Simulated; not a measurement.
# Monolayer SnO: surface electronic structure, part 3 of 3

Wanted: the bands by layer, the work function or ionisation potential, and valence spectra of monolayer SnO.

DFT, PBE, plane-wave PAW, default files, scalar-relativistic (the session's first sound run).

So far, gap on the k-mesh (eV): step 3 (relaxation) 3.11.

## Step 4: Layer-resolved bands, DOS and potential (continued)

Regions along c: top from 10.3 to 13.8 Å, middle from 7.3 to 10.0 Å.

States with weight above 0.08 nearest the zero at M of the zone, within the window kept, -6.4 to 6.5 eV (levels that the program groups as degenerate share a row):

```tsv
E (eV)	weight, total	weight, top	weight, middle
-3.83	2.00	0.06	1.79
-0.99	2.00	0.00	1.99
-0.66	2.00	0.50	0.77
3.13	2.00	0.45	0.81
5.24	2.00	0.57	0.68
```

States with weight above 0.08 nearest the zero at Γ of the zone, within the window kept, -6.4 to 6.5 eV (levels that the program groups as degenerate share a row):

```tsv
E (eV)	weight, total	weight, top	weight, middle
-4.63	2.00	0.02	1.92
-3.70	1.00	0.24	0.39
-2.05	1.00	0.01	0.97
-1.64	2.00	0.01	1.96
-0.04	1.00	0.23	0.49
3.14	1.00	0.23	0.51
3.23	1.00	0.12	0.74
5.25	1.00	0.11	0.08
5.42	1.00	0.24	0.12
5.65	2.00	0.33	1.05
```

States with weight above 0.08 nearest the zero at X of the zone, within the window kept, -6.4 to 6.5 eV (levels that the program groups as degenerate share a row):

```tsv
E (eV)	weight, total	weight, top	weight, middle
-5.98	2.00	0.14	1.60
-3.67	2.00	0.06	1.81
-3.26	2.00	0.02	1.94
-0.52	2.00	0.46	0.92
3.23	2.00	0.53	0.73
5.84	2.00	0.40	1.14
```

The largest force component on a free atom is 0.039 eV/Å, a little over the usual target of 0.03 eV/Å.

## Step 5: With spin–orbit coupling

This step: DFT, PBE, plane-wave PAW, default files, with spin-orbit coupling.

Spin–orbit coupling splits and shifts levels of heavy atoms, so the bands are solved again with spinors.

input.yaml

```yaml
crystal:
  lattice:
    - [3.818816308, 0.0, 0.0]
    - [0.0, 3.818816308, 0.0]
    - [0.0, 0.0, 17.29357104]
  atoms:
    - { symbol: Sn, position: [0.5, 0.0, 0.568386576] }
    - { symbol: O, position: [0.5, 0.5, 0.5] }
    - { symbol: O, position: [0.0, 0.0, 0.5] }
    - { symbol: Sn, position: [0.0, 0.5, 0.431613424] }
kpoints:
  mp_grid: { grid: [8, 8, 1] }
  band_path:
    path: [[0.5, 0.5, 0.0], [0.0, 0.0, 0.0], [0.5, 0.0, 0.0], [0.5, 0.5, 0.0]]
    npoints: 20
scf:
  occupations: { method: fermi_dirac, width: 0.02 }
  n_extra_bands: 16
hamiltonian:
  xc: pbe
  pseudopotentials: { kind: paw_fr }
output:
  forces: true
  write_potential: true
  volumetric_format: []
  fatbands: true
magnetization:
  noncollinear: true
  spin_orbit: true
```

Started as:

```sh
> dft run input.yaml --threads 2 --pin off --max-ram 4096MiB --backend cpu --events-out ev --progress --plain --runs-dir out
```

Numbers of over 12 decimals in the logs are rounded to 6 here.

What it wrote:

```text
[...]
non-collinear run that drives no moment, with spin-orbit: no starting moment large enough to seed its density (crystal.atoms[].spin), no starting occupations that ask for one, no magnetisation constraint and no magnetic field, so the semilocal B_xc is pinned to zero
Crystal: 4 atoms, lattice volume = 252.198 Å³
Basis set: ecut = 420 eV, 4913 PW (Γ), exchange–correlation on 54×54×240 points (8 copies of the dense FFT grid, shifted against one another)
Bands: 56, of which v1, the nominal top of the filled ones, is band 40 counted from 1 (39 counted from 0)
Symmetry: 16 space group operations + 16 with time reversal
[...]
k-points: 15 of 64
Projection manifold: j_resolved (fully-relativistic pseudo-atomic orbitals)
[...]
SCF iter   1: F=—  HF=-13191.606820 eV  |F-HF|=—  |Δ(HF+E_count)|=         —  Δρ=7.28e-2  dr2=1.63e1  dr2_m=0.00e0 (ungated)  ethr=3.10e-3  |M|=0.00e0 ∫|m|=0.00e0 μB  |m|>n=0.0e0 m-floor=0.0e0 τ_xc=0.0e0  β_m=0.30  ⟨swp⟩=7.7  Hψ=2280  notcnv=0  defer=42
[...]
spin=Noncollinear: Resta preconditioning applied to the charge; magnetization (m_x, m_y, m_z) channels mix plain (no charge-response kernel on spin).
SCF iter   2: F=—  HF=-13187.651514 eV  |F-HF|=—  |Δ(HF+E_count)|=    3.96e0  Δρ=1.96e-2  dr2=6.88e-1  dr2_m=0.00e0 (ungated)  ethr=3.10e-3  |M|=0.00e0 ∫|m|=0.00e0 μB  |m|>n=0.0e0 m-floor=0.0e0 τ_xc=0.0e0  β_m=0.31  ⟨swp⟩=4.1  Hψ=943  notcnv=0  defer=170
[...]
SCF iter   8: F=-13187.520994 eV  HF=-13187.520994 eV  |F-HF|=1.87e-9  |Δ(HF+E_count)|=   1.99e-7  Δρ=2.83e-6  dr2=1.63e-8  dr2_m=0.00e0 (ungated)  ethr=2.50e-10  |M|=0.00e0 ∫|m|=0.00e0 μB  |m|>n=0.0e0 m-floor=0.0e0 τ_xc=0.0e0  ⟨swp⟩=23.5  Hψ=4151  notcnv=0
SCF 1 converged in 8 iterations: F = -13187.520994 eV  dr2 = 1.63e-8
[...]
SCF converged after 8 iterations
Magnetization: |M| = 0.0000 μB,  M = (+0.0000, +0.0000, +0.0000) μB
Absolute magnetization: 0.0000 μB (∫|m|)
  site 0: m = (+0.0000, +0.0000, +0.0000) μB, |m| = 0.0000 μB  (R = 0.93 Å)
  site 1: m = (+0.0000, +0.0000, +0.0000) μB, |m| = 0.0000 μB  (R = 0.93 Å)
  site 2: m = (+0.0000, +0.0000, +0.0000) μB, |m| = 0.0000 μB  (R = 0.93 Å)
  site 3: m = (+0.0000, +0.0000, +0.0000) μB, |m| = 0.0000 μB  (R = 0.93 Å)
Free energy (F): -13187.520994 eV
[...]
Internal energy: -13187.520994 eV  (E = F + TS)
E sigma→0 (E₀):  -13187.520994 eV
Fermi energy:    0.066193 eV
[...]
--- Forces (eV/Å), atoms counted from 1 ---
  atom   1  Sn    -0.00000000     0.00000000     0.03970238
  atom   2  O      0.00000000     0.00000000    -0.00000000
  atom   3  O      0.00000000     0.00000000    -0.00000000
  atom   4  Sn     0.00000000     0.00000000    -0.03970238
  max |Σ_I F_I| component: 5.55e-17 eV/Å
--- Band table (eV; the first three rows and the last of 15) ---
  k-point 0: bands = [... 36 lower, -3.0769, -3.0769, -1.5097, -1.5097, 1.6600, 1.6600, 1.7445, 1.7445, ... 12 higher]
  k-point 1: bands = [... 36 lower, -3.0739, -3.0739, -1.4894, -1.4894, 2.0099, 2.0099, 2.0570, 2.0570, ... 12 higher]
  k-point 2: bands = [... 36 lower, -2.9469, -2.9469, -1.4715, -1.4715, 2.5108, 2.5108, 2.6425, 2.6425, ... 12 higher]
  k-point 14: bands = [... 36 lower, -2.1297, -2.1297, -2.1297, -2.1297, 1.6520, 1.6520, 1.6520, 1.6520, ... 12 higher]
```

It took 2.8 min on 2 threads of Arm Neoverse V1, shared host; peak memory 1.2 GiB.

Numbers from this step:

```
free energy                                                         : -13187.5210 eV
Fermi energy                                                        : 0.06619 eV
gap on the k-mesh                                                   : 3.043 eV
gap on the path                                                     : 3.034 eV
least direct gap on the path                                        : 3.170 eV
valence top on path                                                 : 0.0079 eV
ionisation potential, upper face                                    : 5.423 eV
upper vacuum level less the lowest empty level (Kohn–Sham affinity) : 2.380 eV
ionisation potential, lower face                                    : 5.423 eV
```

Electronic bands along the path, in eV, zero at the valence-band maximum; v1 is the highest filled band, c1 the lowest empty one:

```tsv
point	v4	v3	v2	v1
M	-0.66	-0.66	-0.66	-0.66
halfway	-1.27	-1.27	-0.03	-0.03
Γ	-1.61	-1.61	-0.04	-0.04
halfway	-1.48	-1.48	0.00	0.00
X	-0.52	-0.52	-0.52	-0.52
halfway	-0.56	-0.56	-0.55	-0.55
M	-0.66	-0.66	-0.66	-0.66
```

Side by side:

```tsv
quantity	this run	base run	difference
ionisation potential, upper face (eV)	5.4231	5.4138	0.00930
upper vacuum level less the lowest empty level (Kohn–Sham affinity) (eV)	2.3797	2.3601	0.0196
gap on the k-mesh (eV)	3.0434	3.0538	-0.0104
```

## Step 6: A slab without images along the normal

This step: DFT, PBE, plane-wave PAW, default files, scalar-relativistic.

Cutting the Coulomb interaction along the normal removes the images by another route.

input.yaml

```yaml
crystal:
  lattice:
    - [3.818816308, 0.0, 0.0]
    - [0.0, 3.818816308, 0.0]
    - [0.0, 0.0, 17.29357104]
  atoms:
    - { symbol: Sn, position: [0.5, 0.0, 0.568386576] }
    - { symbol: O, position: [0.5, 0.5, 0.5] }
    - { symbol: O, position: [0.0, 0.0, 0.5] }
    - { symbol: Sn, position: [0.0, 0.5, 0.431613424] }
  periodic: [true, true, false]
kpoints:
  mp_grid: { grid: [8, 8, 1] }
scf:
  occupations: { method: fermi_dirac, width: 0.02 }
  n_extra_bands: 8
hamiltonian:
  xc: pbe
  pseudopotentials: { kind: paw }
output:
  forces: true
  write_potential: true
  volumetric_format: []
  dos:
    projected: true
    de: 0.05
    e_range: [-30, 12]
    method: { smearing: { sigma: 0.12, scheme: gaussian } }
```

What it wrote:

```text
Warning: crystal.periodic: the lattice vector that does not repeat stood 0.000° off the slab's normal, 17.294 Å along it as the deck builds it. The run solves the slab on a vector along the normal, 28.531 Å long, with every atom where it was (on the deck's vector they left 14.93 Å outside them, and the widest stretch free of ions among them is 1.18 Å). A fractional position that the run reports is one of the run's ce [...]
crystal.periodic: the lattice vector that does not repeat stood 0.000° off the slab's normal, 17.294 Å along it as the deck builds it. The run solves the slab on a vector along the normal, 28.531 Å long, with every atom where it was (on the deck's vector they left 14.93 Å outside them, and the widest stretch free of ions among them is 1.18 Å). A fractional position that the run reports is one of the run's cell, which [...]
[...]
Crystal: 4 atoms, lattice volume = 416.072 Å³
Basis set: ecut = 420 eV, 8151 PW (Γ), exchange–correlation on 54×54×384 points (8 copies of the dense FFT grid, shifted against one another)
Bands: 28, of which v1, the nominal top of the filled ones, is band 20 counted from 1 (19 counted from 0)
Symmetry: 16 space group operations
[...]
k-points: 15 of 64
[...]
SCF iter   1: F=—  HF=-13183.262634 eV  |F-HF|=—  |Δ(HF+E_count)|=         —  Δρ=1.81e-3  dr2=3.36e-2  ethr=1.77e-3  ⟨swp⟩=11.2  Hψ=2782  notcnv=0  defer=1
[...]
SCF iter   7: F=-13183.262479 eV  HF=-13183.262480 eV  |F-HF|=4.37e-8  |Δ(HF+E_count)|=   5.97e-7  Δρ=3.75e-6  dr2=7.69e-8  ethr=2.50e-10  ⟨swp⟩=26.3  Hψ=4590  notcnv=0
SCF 1 converged in 7 iterations: F = -13183.262479 eV  dr2 = 7.69e-8
[...]
SCF converged after 7 iterations
Free energy (F): -13183.262479 eV
[...]
Internal energy: -13183.262479 eV  (E = F + TS)
E sigma→0 (E₀):  -13183.262479 eV
Fermi energy:    -3.872475 eV
[...]
--- Forces (eV/Å), atoms counted from 1 ---
  atom   1  Sn     0.00000000     0.00000000     0.03879613
  atom   2  O      0.00000000     0.00000000     0.00000000
  atom   3  O      0.00000000     0.00000000     0.00000000
  atom   4  Sn     0.00000000     0.00000000    -0.03879613
  max |Σ_I F_I| component: 0.00e0 eV/Å
--- Band table (eV; the first three rows and the last of 15) ---
  k-point 0: bands = [... 16 lower, -7.4619, -7.0502, -7.0502, -5.4544, -2.2749, -2.1843, -0.1622 (-0.1874°), -0.0336 (-0.0850°), ... 4 higher]
  k-point 1: bands = [... 16 lower, -7.6432, -7.1869, -7.0167, -5.4337, -1.9180, -1.8770, -0.4417 (-0.4418°), 0.0114 (-0.0151°), ... 4 higher]
  k-point 2: bands = [... 16 lower, -7.9639, -7.5629, -6.8898, -5.4154, -1.3851, -1.3251 (-1.3251°), -1.0908 (-1.0908°), -0.0962 (-0.0962°), ... 4 higher]
  k-point 14: bands = [... 16 lower, -6.4051, -6.4051, -6.0770, -6.0770, -2.2793, -2.2793, -0.1705, -0.1705, ... 4 higher]
  ° read free of the cell's end (the report's vacuum.weakly_bound_levels)
  °? not known for the slab's own: over its row's bound_up_to_ev there, or no deeper under its free states than its continued_xc_part_ev in size
```

It took 8.7 s on 2 threads; peak memory 0.61 GiB; 17 s of CPU time.

This step gave:

```yaml
free_energy: -13183.2625 eV
fermi_energy: -3.872 eV
gap_on_the_k_mesh: 3.054 eV
ionisation_potential_upper_face: 5.414 eV
upper_vacuum_level_less_the_lowest_empty_level_kohn_sham_affinity: 2.360 eV
ionisation_potential_lower_face: 5.414 eV
```

The DOS has structure finer than the step of the table below, so its rows give means over 2 eV, whole bins alone (the curve runs from -22.4 to 6.02 eV). Peaks (eV: height): total -20.1: 59.7; O 2p -4.5: 2.60, -3.9: 2.48, -1.8: 2.56, -1.5: 2.65; Sn 5s -6.8: 2.17, -6.3: 0.905, -0.6: 1.30, -0.1: 1.16; Sn 5p 3.2: 3.94, 3.8: 2.35, 5.3: 3.50, 5.6: 3.60; O 2s -20.5: 1.27, -17.2: 2.23, -16.8: 2.46, -16.5: 1.56.

The DOS by E, zero at the valence-band maximum; means over each step; values in states/eV/cell:

```tsv
E (eV)	total	O 2p	Sn 5s	Sn 5p	O 2s	Sn 4d
-20	10.00	0.0287	0.00669	0.0261	0.185	9.75
-18	1.16	0.00556	0.0723	0.160	0.801	0.118
-16	0.839	0.00214	0.00562	0.0613	0.671	0.0965
-14	0	0	0	0	0	0
-12	0	0	0	0	0	0
-10	0	0	0	0	0	0
-8	0.316	0.167	0.137	0.00912	0.00180	9.0e-4
-6	1.37	0.641	0.657	0.0184	0.0471	0.00274
-4	2.58	1.80	0.220	0.474	0.0522	0.0130
-2	2.32	1.81	0.155	0.303	0.0199	0.00938
0	1.42	0.537	0.427	0.443	0.00228	8.9e-4
2	0.0315	6.7e-4	0.00127	0.0238	0.00353	0
4	2.35	0.273	0.139	1.57	0.146	0.00196
```

From the valence-band maximum. The planar mean, electrostatic potential by z:

```tsv
z (Å)	planar mean, electrostatic potential (eV)
0	5.41
1	5.41
2	5.41
3	5.41
4	5.41
5	5.33
6	4.38
7	-0.922
8	-2.40
9	-5.52
10	0.103
11	3.32
12	5.24
13	5.40
14	5.41
15	5.41
16	5.41
17	5.41
18	5.41
19	5.41
20	5.41
21	5.41
22	5.41
23	5.41
24	5.41
25	5.41
26	5.41
27	5.41
28	5.41
```

Side by side:

```tsv
quantity	this run	base run	difference
gap on the k-mesh (eV)	3.0537	3.0538	-5.5e-5
```

The ionisation potential, upper vacuum level less the lowest empty level (Kohn–Sham affinity) and gap on the k-mesh move by 0.00 eV at most against the base run, so this change doesn't matter for them.

## Step 7: Outcome

| Quantity | Value |
| --- | --- |
| ionisation potential | 5.41 eV |
| electron affinity (Kohn–Sham) | 2.36 eV |

What this shows: The valence top of monolayer SnO lies 5.41 eV below the vacuum and the lowest empty level 2.36 eV without spin–orbit coupling (5.42 and 2.38 eV with it). The gap on the path is indirect, between two points on the line from M to Γ. At 1486.7 eV the valence spectrum has its highest listed peaks within 13 eV at 0.1 eV (Sn 5s), 0.6 eV (Sn 5s), 1.0 eV (Sn 5s), 4.0 eV (mixed, Sn 5s leading) and 6.8 eV (Sn 5s), and the deeper Sn 4d line at 20.2 eV is higher still (without the spin–orbit splitting that a measurement shows). The shell named is the one with most of the intensity, cross sections included, not always the one with most states there. In the main run, from 1486.7 eV towards hard X-rays the Sn 5s share grows by 26 points, as its cross section falls more slowly with photon energy than those of the shells it gains on. With spin-orbit coupling on, the ionisation potential stays within 0.02 eV. With Coulomb interaction cut along the normal, the ionisation potential stays within 0.02 eV. Semilocal functionals put filled localised shells such as Sn 4d too near the top of the filled states. The affinity uses the Kohn–Sham gap, which is too small, so the true affinity is lower and the true ionisation potential usually higher.

[Logs are printed without paths, hosts, clocks, repeated set-up lines and the standing remarks that a program may print on its own settings, such as how far it seeks lower states.]

[Hosts, paths, dates, database ids (printed as entryN), source tags and the programs' standing remarks are cut or masked in the printed files.]

[Maps of the electrostatic potential energy from the program leave out the sawtooth potential of an applied field or a dipole correction, so their vacuum need not be flat; work functions include it.]
